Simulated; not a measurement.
## Preparing Sr4P2O (I4/mmm) as a host crystal

Aim: the runs on the perfect crystal Sr4P2O (I4/mmm) that a defect calculation needs first.

Calculated with an electronic-structure code; plane-wave PAW DFT, PBEsol; single point of the host's primitive cell on a dense mesh, in the first sound run; inputs show where later runs differ.

Most raw output is cut from this account.

## Step 1: The structure

It takes space group I4/mmm (No. 139, tetragonal). The conventional cell has a = 4.761 Å, b = 4.761 Å, c = 15.822 Å, α = 90.00°, β = 90.00°, γ = 90.00°. Nearest to Sr lie 1 O at 2.77 Å and 5 P at 3.01 to 3.43 Å. Sr has 2 O at 2.38 Å and 4 P at 3.20 Å nearest. P has 9 Sr at 3.01 to 3.43 Å nearest. O has 6 Sr at 2.38 to 2.77 Å nearest. Farther neighbours and most contacts between anions are not listed.

## Step 2: Primitive cell on a dense mesh

A dense mesh gives the host's converged energy, against which the supercell's sampling is tested.

dense/input.yaml reads:

```yaml
crystal:
  lattice:
    - [-2.3802618953, 2.3802618953, 7.9111591764]
    - [2.3802618953, -2.3802618953, 7.9111591764]
    - [2.3802618953, 2.3802618953, -7.9111591764]
  atoms:
    - { symbol: Sr, position: [0.6751251326, 0.6751251326, 0.0] }
    - { symbol: Sr, position: [0.3248748674, 0.3248748674, 0.0] }
    - { symbol: Sr, position: [0.5, 0.0, 0.5] }
    - { symbol: Sr, position: [0.0, 0.5, 0.5] }
    - { symbol: P, position: [0.8650906615, 0.8650906615, 0.0] }
    - { symbol: P, position: [0.1349093385, 0.1349093385, 0.0] }
    - { symbol: O, position: [0.5, 0.5, 0.0] }
basis:
  ecutwfc: 420
  xc_grid: 2
hamiltonian:
  xc: pbesol
kpoints:
  mp_grid: { grid: [8, 8, 8] }
scf:
  occupations: { method: fermi_dirac, width: 0.01 }
  max_iter: 80
```

Launch:

```bash
> dft run input.yaml --threads 4 --pin off --max-ram 7536MiB --backend cpu --events-out ev --progress --plain --runs-dir out
```

Elapsed: 4.3 s, on 4 threads of Intel Xeon Platinum 8375C at 2.90GHz (Ice Lake), shared host; peak memory 0.66 GiB; 16 s of CPU time.

## Step 3: Self-consistent run

This step: plane-wave PAW DFT, PBEsol; single point of the defect-free supercell, a test of its k-points.

System of this step: Sr4P2O (I4/mmm). The cell holds 56 atoms: 32 Sr, 16 P and 8 O. Its edges and angles: a = 9.521 Å, b = 9.521 Å, c = 15.822 Å, α = 90.0°, β = 90.0°, γ = 90.0°.

pristine.sampling/input.yaml reads:

```yaml
crystal:
  lattice:
    - [9.5210475814, 0.0, 0.0]
    - [0.0, 9.5210475814, 0.0]
    - [0.0, 0.0, 15.8223183528]
  atoms:
    - { symbol: Sr, position: [0.0, 0.0, 0.6751251326] }
    - { symbol: Sr, position: [0.25, 0.25, 0.1751251326] }
    - { symbol: Sr, position: [0.0, 0.0, 0.3248748674] }
    - { symbol: Sr, position: [0.25, 0.25, 0.8248748674] }
    - { symbol: Sr, position: [0.0, 0.25, 0.0] }
    - { symbol: Sr, position: [0.25, 0.0, 0.5] }
    - { symbol: Sr, position: [0.0, 0.25, 0.5] }
    - { symbol: Sr, position: [0.25, 0.0, 0.0] }
[... 44 atom lines left out ...]
    - { symbol: P, position: [0.5, 0.5, 0.1349093385] }
    - { symbol: P, position: [0.75, 0.75, 0.6349093385] }
    - { symbol: O, position: [0.5, 0.5, 0.5] }
    - { symbol: O, position: [0.75, 0.75, 0.0] }
basis:
  ecutwfc: 420
  xc_grid: 2
hamiltonian:
  xc: pbesol
kpoints:
  mp_grid: { grid: [1, 1, 1], shift: [0.25, 0.25, 0.25] }
scf:
  occupations: { method: fermi_dirac, width: 0.01 }
  max_iter: 80
```

Run time: 6 s. Hardware: 4 threads; peak memory 2.2 GiB.

This step gave:

```
energy over dense mesh : -0.002263 eV/atom
```

## Step 4: Defect free supercell relaxed from displaced atoms

This step: plane-wave PAW DFT, PBEsol; relaxation of the defect-free supercell from random displacements, a test of the host's stability.

pristine.rattled/input.yaml, as its differences from pristine.sampling/input.yaml of step 3:

```diff
@@ -72 +72,12 @@
   max_iter: 80
+output:
+  forces: true
+relax:
+  f_tol: 0.01
+  max_steps: 120
+  random_displacement: { amplitude: 0.08, seed: 8760 }
+checkpoint:
+  write: "../pristine.rattled.run"
+  compress: false
+  write_wavefunctions: false
+  write_every: 100000
```

Wall time 91 s (4 threads); peak memory 2.2 GiB; 5.6 min of CPU time.

Step by step:

| step | energy less that of the first step (eV) | largest force component (eV/Å) |
| --- | --- | --- |
| 1 | 0.0000 | 1.4605 |
| 2 | -0.0253 | 1.0337 |
| 3 | -0.9182 | 0.0238 |
| 4 | -0.9182 | 0.0239 |
| 5 | -0.9384 | 0.0296 |
| 6 | -1.0047 | 0.0199 |
| 7 | -0.9083 | 0.1370 |
| 8 | -1.0081 | 0.0028 |

Relaxation step 7 was tried and not accepted.

The atoms that moved most (Å, from the sites as typed, ahead of the random displacement, the mean shift of all atoms taken out):

| atom | dx | dy | dz | length |
| --- | --- | --- | --- | --- |
| Sr2 | 0.005 | 0.237 | -0.004 | 0.237 |
| Sr46 | -0.004 | -0.235 | 0.005 | 0.235 |
| Sr18 | 0.003 | 0.233 | 0.001 | 0.233 |
| Sr29 | 0.231 | 0.000 | 0.003 | 0.231 |
| Sr1 | -0.231 | -0.008 | 0.000 | 0.231 |
| Sr30 | -0.005 | -0.231 | -0.002 | 0.231 |
| Sr31 | -0.230 | 0.000 | -0.006 | 0.231 |
| Sr17 | -0.229 | -0.009 | -0.001 | 0.229 |

The relaxation ends 18 meV an atom lower than the displaced start, with a largest force component of 0.0028 eV/Å.

## Step 5: Results

| Quantity | Value |
| --- | --- |
| symmetric supercell less the displaced and relaxed one | 0.088 eV |
| energy an atom at one point at (¼, ¼, ¼) less that on the dense mesh | -0.002 eV |

In words: Step 4: The energy fell by 1.008 eV from the randomly displaced start; against the sites as typed, Sr2 ends farthest off, by 0.24 Å, once the mean shift is taken out. The displaced cell ends lower than the symmetric single point and loses symmetry (within 0.06 Å), from a true instability or from the coarse k-points. At these k-points the unrelaxed cell is no safe reference for defect energies. All at zero temperature.

[Logs are printed without paths, hosts, clocks, repeated set-up lines and the standing remarks that a program may print on its own settings, such as how far it seeks lower states.]

[Hosts, paths, dates, database ids (printed as entryN), source tags and the programs' standing remarks are cut or masked in the printed files.]

[Runs of the host that timed out are not shown.]

[For some hosts the program warned that the k-mesh of the response run may be too coarse for force constants and the static dielectric constant; such warnings are not always shown.]
